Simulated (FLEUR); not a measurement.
# GdIn: which magnetic order is lowest, part 2 of 3

Wanted: the moments of GdIn and the energy of each order that was tried.

FLEUR MaX-R8.1; PBE with U = 6.7 eV, J = 0.7 eV on Gd f; all-electron FLAPW, Dirac cores, scalar-relativistic bands.

So far, largest spin moment in the muffin-tin sphere (μB): step 2 (start 1: ferro +) 7.21.

**3. Order 2, typed as antiferro q=(1/2,1/2,1/2) +-**

Another pattern of signs weighs the neighbour shells otherwise.

The cell is doubled to 4 atoms to hold this order. The mesh is halved along the doubled vector, so that both cells sample the same points. The k list default-1 (kpts.xml, not shown) is a Γ-centred 3×6×6 mesh.

Input file inp.xml:

```
<?xml version="1.0" encoding="UTF-8" standalone="no"?>
<fleurInput fleurInputVersion="0.39">
   <comment>
      GdIn
   </comment>
   <calculationSetup>
      <cutoffs Kmax="3.6" Gmax="10.8" GmaxXC="10.8" numbands="0"/>
      <scfLoop itmax="130" minDistance="0.0001" maxIterBroyd="15" imix="Anderson" alpha="0.05" precondParam="0.0" spinf="2.0" sdNocoIR="T"/>
      <coreElectrons ctail="T" frcor="F" kcrel="0" coretail_lmax="0"/>
      <xcFunctional name="pbe" relativisticCorrections="F"/>
      <magnetism jspins="2"/>
      <soc l_soc="F" theta="0.0" phi="0.0" spav="F"/>
      <expertModes spex="0" secvar="F"/>
      <geometryOptimization l_f="F" forcealpha="1.0" forcemix="BFGS" epsdisp="0.00001" epsforce="0.00001"/>
      <ldaU l_linMix="F" mixParam="0.05" spinf="1.0"/>
   </calculationSetup>
   <cell>
      <bzIntegration valenceElectrons="62.0" mode="hist" fermiSmearingEnergy="0.00183747">
         <kPointListSelection listName="default-1"/>
         <xi:include xmlns:xi="http://www.w3.org/2001/XInclude" href="kpts.xml"> </xi:include>
      </bzIntegration>
      <xi:include xmlns:xi="http://www.w3.org/2001/XInclude" href="sym.xml"> </xi:include>
      <bulkLattice scale="1.0">
         <bravaisMatrix>
            <row-1>   14.4753021144359995     0.0000000000000000     0.0000000000000000</row-1>
            <row-2>    7.2376510572179997     7.2376510572179997     0.0000000000000000</row-2>
            <row-3>    7.2376510572179997     0.0000000000000000     7.2376510572179997</row-3>
         </bravaisMatrix>
      </bulkLattice>
   </cell>
   <atomSpecies>
      <species name="Gadolinium7.000" element="Gd" atomicNumber="64">
         <mtSphere radius="2.8" gridPoints="925" logIncrement="0.014"/>
         <atomicCutoffs lmax="10" lnonsphr="8"/>
         <electronConfig flipSpins="F">
            <coreConfig>(1s1/2) (2s1/2) (2p1/2) (2p3/2) (3s1/2) (3p1/2) (3p3/2) (4s1/2) (3d3/2) (3d5/2) (4p1/2) (4p3/2) (4d3/2) (4d5/2)</coreConfig>
            <valenceConfig>(5s1/2) (5p1/2) (5p3/2) (6s1/2) (4f5/2) (4f7/2) (5d3/2) (5d5/2)</valenceConfig>
            <stateOccupation state="(4f5/2)" spinUp="2.5" spinDown="0.5"/>
            <stateOccupation state="(4f7/2)" spinUp="4.0" spinDown="0.0"/>
            <stateOccupation state="(5d3/2)" spinUp="0.4" spinDown="0.0"/>
            <stateOccupation state="(5d5/2)" spinUp="0.6" spinDown="0.0"/>
         </electronConfig>
         <energyParameters s="6" p="6" d="5" f="4"/>
         <ldaU l="3" U="6.7" J="0.7" l_amf="F"/>
         <lo type="SCLO" l="0" n="5" eDeriv="0"/>
         <lo type="SCLO" l="1" n="5" eDeriv="0"/>
      </species>
      <species name="Gadolinium-7.000" element="Gd" atomicNumber="64">
         <mtSphere radius="2.8" gridPoints="925" logIncrement="0.014"/>
         <atomicCutoffs lmax="10" lnonsphr="8"/>
         <electronConfig flipSpins="F">
            <coreConfig>(1s1/2) (2s1/2) (2p1/2) (2p3/2) (3s1/2) (3p1/2) (3p3/2) (4s1/2) (3d3/2) (3d5/2) (4p1/2) (4p3/2) (4d3/2) (4d5/2)</coreConfig>
            <valenceConfig>(5s1/2) (5p1/2) (5p3/2) (6s1/2) (4f5/2) (4f7/2) (5d3/2) (5d5/2)</valenceConfig>
            <stateOccupation state="(4f5/2)" spinUp="0.5" spinDown="2.5"/>
            <stateOccupation state="(4f7/2)" spinUp="0.0" spinDown="4.0"/>
            <stateOccupation state="(5d3/2)" spinUp="0.0" spinDown="0.4"/>
            <stateOccupation state="(5d5/2)" spinUp="0.0" spinDown="0.6"/>
         </electronConfig>
         <energyParameters s="6" p="6" d="5" f="4"/>
         <ldaU l="3" U="6.7" J="0.7" l_amf="F"/>
         <lo type="SCLO" l="0" n="5" eDeriv="0"/>
         <lo type="SCLO" l="1" n="5" eDeriv="0"/>
      </species>
      <species name="Indium (In)" element="In" atomicNumber="49">
         <mtSphere radius="2.8" gridPoints="925" logIncrement="0.014"/>
         <atomicCutoffs lmax="10" lnonsphr="8"/>
         <electronConfig flipSpins="F">
            <coreConfig>(1s1/2) (2s1/2) (2p1/2) (2p3/2) (3s1/2) (3p1/2) (3p3/2) (4s1/2) (3d3/2) (3d5/2) (4p1/2) (4p3/2)</coreConfig>
            <valenceConfig>(5s1/2) (4d3/2) (4d5/2) (5p1/2) (5p3/2)</valenceConfig>
            <stateOccupation state="(5p1/2)" spinUp="0.166667" spinDown="0.166667"/>
            <stateOccupation state="(5p3/2)" spinUp="0.333333" spinDown="0.333333"/>
         </electronConfig>
         <energyParameters s="5" p="5" d="5" f="4"/>
         <lo type="SCLO" l="2" n="4" eDeriv="0"/>
      </species>
   </atomSpecies>
   <atomGroups>
      <atomGroup species="Gadolinium7.000">
         <relPos label="                   1">.0000000000 .0000000000 .0000000000</relPos>
         <force calculate="T" relaxXYZ="TTT"/>
      </atomGroup>
      <atomGroup species="Gadolinium-7.000">
         <relPos label="                   2">1.000/2.000 .0000000000 .0000000000</relPos>
         <force calculate="T" relaxXYZ="TTT"/>
      </atomGroup>
      <atomGroup species="Indium (In)">
         <relPos label="                   3">-1.000/4.000 1.000/2.000 1.000/2.000</relPos>
         <relPos label="                   4">1.000/4.000 1.000/2.000 1.000/2.000</relPos>
         <force calculate="T" relaxXYZ="TTT"/>
      </atomGroup>
   </atomGroups>
   <output dos="F" band="F" slice="F">
      <bandDOS minEnergy="-.5*Htr" maxEnergy="0.5*Htr" sigma="0.015" storeEVData="T"/>
      <plotting iplot="0" polar="F">
         <plot TwoD="T" vec1="  1.0  0.0  0.0" vec2="  0.0  1.0  0.0" vec3="  0.0  0.0  1.0" zero="  0.0  0.0  0.0" file="plot"/>
      </plotting>
      <moessbauerParams electricFieldGradient="F" isomerShift="F" coreHyperfine="F" valenceHyperfine="F"/>
   </output>
</fleurInput>
```

Input file crystal.txt:

```
GdIn
&input film=F cartesian=F /
7.66000000000  0.00000000000  0.00000000000
3.83000000000  3.83000000000  0.00000000000
3.83000000000  0.00000000000  3.83000000000
1.8897261246
1.0 1.0 1.0

4
64 0.00000000000  0.00000000000  0.00000000000 : 7.000
64 0.50000000000  0.00000000000  0.00000000000 : -7.000
49 0.75000000000  0.50000000000  0.50000000000
49 0.25000000000  0.50000000000  0.50000000000

&kpt div1=3 div2=6 div3=6 gamma=T /
```

Run with:

```sh
OMP_NUM_THREADS=1 inpgen -f crystal.txt > inpgen.log  # inp.xml is then edited as shown
OMP_NUM_THREADS=1 mpirun -n 4 fleur_MPI > fleur.log
```

The program printed:

```text
[banner, memory and clock lines left out]
Welcome to FLEUR        (www.flapw.de)
      MaX-Release 8.1          (www.max-centre.eu)

 ========== k-point set info ==========
 Selected k-point list: default-1
 k-point list type: mesh
 3 x 6 x 6
 Number of k points: 20

 ------------Calculation Setup---------------------------
 Number of PE/node        :            4
 Number of OMP-threads    :            1
 k-points in parallel     :            4
 pe's per k-point         :            1
 No of k-point loops      :            5
 Eigenvalue solver        :       lapack
 Number of basis functions:          652
 Approximate size of matrices (H+S) per k-point:         0.006 GB
 Iteration:     1   Distance:      21.21679371 me/bohr^3
 Iteration:     2   Distance:      20.26750406 me/bohr^3
 Iteration:     3   Distance:       3.89979486 me/bohr^3
 Iteration:     4   Distance:       0.70456809 me/bohr^3
 Iteration:     5   Distance:       0.56944658 me/bohr^3
 Iteration:     6   Distance:       0.18953778 me/bohr^3
 Iteration:     7   Distance:       0.13208725 me/bohr^3
 Iteration:     8   Distance:       0.06567707 me/bohr^3
 Iteration:     9   Distance:       0.02097328 me/bohr^3
 Iteration:    10   Distance:       0.01869749 me/bohr^3
 Iteration:    11   Distance:       0.00860576 me/bohr^3
 Iteration:    12   Distance:       0.00119368 me/bohr^3
 Iteration:    13   Distance:       0.00119100 me/bohr^3
 Iteration:    14   Distance:       0.00022771 me/bohr^3
 Iteration:    15   Distance:       0.00015166 me/bohr^3
 Iteration:    16   Distance:       0.00014511 me/bohr^3
 Iteration:    17   Distance:       0.00008995 me/bohr^3

 ********************************************************************
 Run finished successfully
 Stop message:
   all done
 ********************************************************************

--- out.xml (last complete iteration) ---
<iteration numberForCurrentRun="   17" overallNumber="   17">
         [... left out ...]
         <bandgap value="0.0845793721" units="eV"/>
         <sumValenceSingleParticleEnergies value="-14.1301663083" units="Htr"/>
         <FermiEnergy value="0.2930362729" units="Htr"/>
         <valenceDensity>
            <mtCharges spin="1">
               <mtCharge atomType="1" total="11.5604258" s="1.0912078" p="2.9837736" d="0.5160213" f="6.9686628"/>
               <mtCharge atomType="2" total="4.3829904" s="1.0685023" p="2.9578372" d="0.3381053" f="0.0177899"/>
               <mtCharge atomType="3" total="5.9274461" s="0.5261901" p="0.4403211" d="4.9557476" f="0.0040636"/>
            </mtCharges>
            <mtCharges spin="2">
               <mtCharge atomType="1" total="4.3829905" s="1.0685022" p="2.9578374" d="0.3381053" f="0.0177900"/>
               <mtCharge atomType="2" total="11.5604248" s="1.0912079" p="2.9837735" d="0.5160205" f="6.9686627"/>
               <mtCharge atomType="3" total="5.9274463" s="0.5261901" p="0.4403212" d="4.9557476" f="0.0040636"/>
            </mtCharges>
            <spinDependentCharge spin="1" total="31.0000003" interstitial="3.2016919" mtSpheres="27.7983084"/>
            <spinDependentCharge spin="2" total="30.9999997" interstitial="3.2016919" mtSpheres="27.7983078"/>
            <totalCharge value="62.0000000000"/>
         </valenceDensity>
         [... left out ...]
         <magneticMomentsInMTSpheres units="muBohr">
            <globalMagMoment atomType="1" vec="0.00000   0.00000   7.17744"/>
            <localMagMoment atomType="1" vec="0.00000   0.00000   7.17744"/>
            <globalMagMoment atomType="2" vec="0.00000   0.00000  -7.17744"/>
            <localMagMoment atomType="2" vec="0.00000   0.00000  -7.17744"/>
            <globalMagMoment atomType="3" vec="0.00000   0.00000   0.00000"/>
            <localMagMoment atomType="3" vec="0.00000   0.00000   0.00000"/>
         </magneticMomentsInMTSpheres>
         [... left out ...]
         <totalEnergy value="   -34327.7856297687" units="Htr">
            <sumOfEigenvalues value="   -20969.6840398616">
               <coreElectrons value="-20955.5538735533"/>
               <valenceElectrons value="-14.1301663083"/>
            </sumOfEigenvalues>
            <densityCoulombPotentialIntegral value="-56864.2164146752"/>
            <densityEffectivePotentialIntegral value="-57936.5540882685"/>
            <chargeDenXCDenIntegral value="-820.9373346044"/>
            <FockExchangeEnergyValence value="0.0000000000"/>
            <FockExchangeEnergyCore value="0.0000000000"/>
         [... left out ...]
            <dftUCorrection value="-1.5296950007"/>
            <tkbTimesEntropy value="0.0006195517"/>
            <freeEnergy value="-34327.7862493204"/>
            <extrapolationTo0K value="-34327.7859395445"/>
         </totalEnergy>
         [... left out ...]
         <ldaUDensityMatrixConvergence>
            <distance spin="1" distance="0.000001"/>
            <distance spin="2" distance="0.000001"/>
         </ldaUDensityMatrixConvergence>
         <densityConvergence units="me/bohr^3">
            <chargeDensity spin="1" distance="0.0000619353"/>
            <chargeDensity spin="2" distance="0.0000538305"/>
            <overallChargeDensity distance="0.0000733187"/>
            <spinDensity distance="0.0000899544"/>
         </densityConvergence>
      </iteration>
```

Run time: 58 s. Hardware: 4 MPI ranks of Intel Xeon Platinum 8259CL at 2.50GHz (Skylake/Cascade Lake), shared host; peak memory 0.39 GiB; 3.9 min of CPU time.

Spin moment in the muffin-tin sphere by atom:

```csv
atom,spin moment in the muffin-tin sphere (μB)
Gd1,7.18
Gd2,-7.18
In3,0.00
In4,0.00
```

Numbers from this step:

| Item | Value |
| --- | --- |
| free energy | -934106.6506 eV |
| program's band gap on this mesh (in a metal only a level spacing) | 0.08458 eV |
| magnetization | 0 μB |
| final state | antiferromagnetic |

It lies 0.258 meV a seeded atom under the first start, and its largest moment is 7.18 μB against 7.21 μB.

**4. Order 3, typed as antiferro q=(0,1/2,1/2) +-**

Reversing part of the moments tests the sign of the couplings between them.

The cell is doubled to 4 atoms to hold this order. The mesh is halved along the doubled vector, so that both cells sample the same points. The k list default-1 (kpts.xml, not shown) is a Γ-centred 6×3×6 mesh.

inp.xml, as its differences from that of step 3:

```diff
@@ -24,5 +24,5 @@
          <bravaisMatrix>
-            <row-1>   14.4753021144359995     0.0000000000000000     0.0000000000000000</row-1>
-            <row-2>    7.2376510572179997     7.2376510572179997     0.0000000000000000</row-2>
-            <row-3>    7.2376510572179997     0.0000000000000000     7.2376510572179997</row-3>
+            <row-1>    7.2376510572179997     0.0000000000000000     0.0000000000000000</row-1>
+            <row-2>    0.0000000000000000    14.4753021144359995     0.0000000000000000</row-2>
+            <row-3>    0.0000000000000000     7.2376510572179997     7.2376510572179997</row-3>
          </bravaisMatrix>
@@ -82,3 +82,3 @@
       <atomGroup species="Gadolinium-7.000">
-         <relPos label="                   2">1.000/2.000 .0000000000 .0000000000</relPos>
+         <relPos label="                   2">.0000000000 1.000/2.000 .0000000000</relPos>
          <force calculate="T" relaxXYZ="TTT"/>
@@ -86,4 +86,4 @@
       <atomGroup species="Indium (In)">
-         <relPos label="                   3">-1.000/4.000 1.000/2.000 1.000/2.000</relPos>
-         <relPos label="                   4">1.000/4.000 1.000/2.000 1.000/2.000</relPos>
+         <relPos label="                   3">1.000/2.000 .0000000000 1.000/2.000</relPos>
+         <relPos label="                   4">1.000/2.000 1.000/2.000 1.000/2.000</relPos>
          <force calculate="T" relaxXYZ="TTT"/>
```

Input file crystal.txt:

```
GdIn
&input film=F cartesian=F /
3.83000000000  0.00000000000  0.00000000000
0.00000000000  7.66000000000  0.00000000000
0.00000000000  3.83000000000  3.83000000000
1.8897261246
1.0 1.0 1.0

4
64 0.00000000000  0.00000000000  0.00000000000 : 7.000
64 0.00000000000  0.50000000000  0.00000000000 : -7.000
49 0.50000000000  0.00000000000  0.50000000000
49 0.50000000000  0.50000000000  0.50000000000

&kpt div1=6 div2=3 div3=6 gamma=T /
```

The program printed:

```text
[banner, memory and clock lines left out]
Welcome to FLEUR        (www.flapw.de)
      MaX-Release 8.1          (www.max-centre.eu)

 ========== k-point set info ==========
 Selected k-point list: default-1
 k-point list type: mesh
 6 x 3 x 6
 Number of k points: 32

 [... set-up left out ...]
 Iteration:     1   Distance:      21.27344155 me/bohr^3
 Iteration:     2   Distance:      20.31981592 me/bohr^3
 Iteration:     3   Distance:       3.90709004 me/bohr^3
 Iteration:     4   Distance:       0.67237057 me/bohr^3
 Iteration:     5   Distance:       0.52849981 me/bohr^3
[...]
[... left out ...]
            <freeEnergy value="-34327.7869445484"/>
            <extrapolationTo0K value="-34327.7866279570"/>
         </totalEnergy>
         [... left out ...]
         <ldaUDensityMatrixConvergence>
            <distance spin="1" distance="0.000000"/>
            <distance spin="2" distance="0.000000"/>
         </ldaUDensityMatrixConvergence>
         <densityConvergence units="me/bohr^3">
            <chargeDensity spin="1" distance="0.0000411169"/>
            <chargeDensity spin="2" distance="0.0000428899"/>
            <overallChargeDensity distance="0.0000427491"/>
            <spinDensity distance="0.0000723381"/>
         </densityConvergence>
      </iteration>
```

Run time: 84 s. Hardware: 4 MPI ranks; peak memory 0.45 GiB; 5.6 min of CPU time.

Spin moment in the muffin-tin sphere by atom:

| atom | spin moment in the muffin-tin sphere (μB) |
| --- | --- |
| Gd1 | 7.23 |
| Gd2 | -7.23 |
| In3 | 0.00 |
| In4 | 0.00 |

Read from the output:

```yaml
free_energy: -934106.6695 eV
program_s_band_gap_on_this_mesh_in_a_metal_only_a_level_spacing: 0.05125 eV
magnetization: 0 μB
final_state: antiferromagnetic
```

It lies 9.72 meV a seeded atom under the first start, and its largest moment is 7.23 μB against 7.21 μB.

(Continued in part 3 of 3.)

[Logs and program files are shortened in this print: banners, set-up blocks, solver, clock and traceback lines can be left out without a mark of their own.]

[Logs are printed without paths, hosts, clocks, repeated set-up lines and the standing remarks that a program may print on its own settings, such as how far it seeks lower states.]

[Hosts, paths, dates, database ids (printed as entryN), source tags and the programs' standing remarks are cut or masked in the printed files.]

[Where a cell is said to come from a database of computed structures, the database is the Materials Project.]
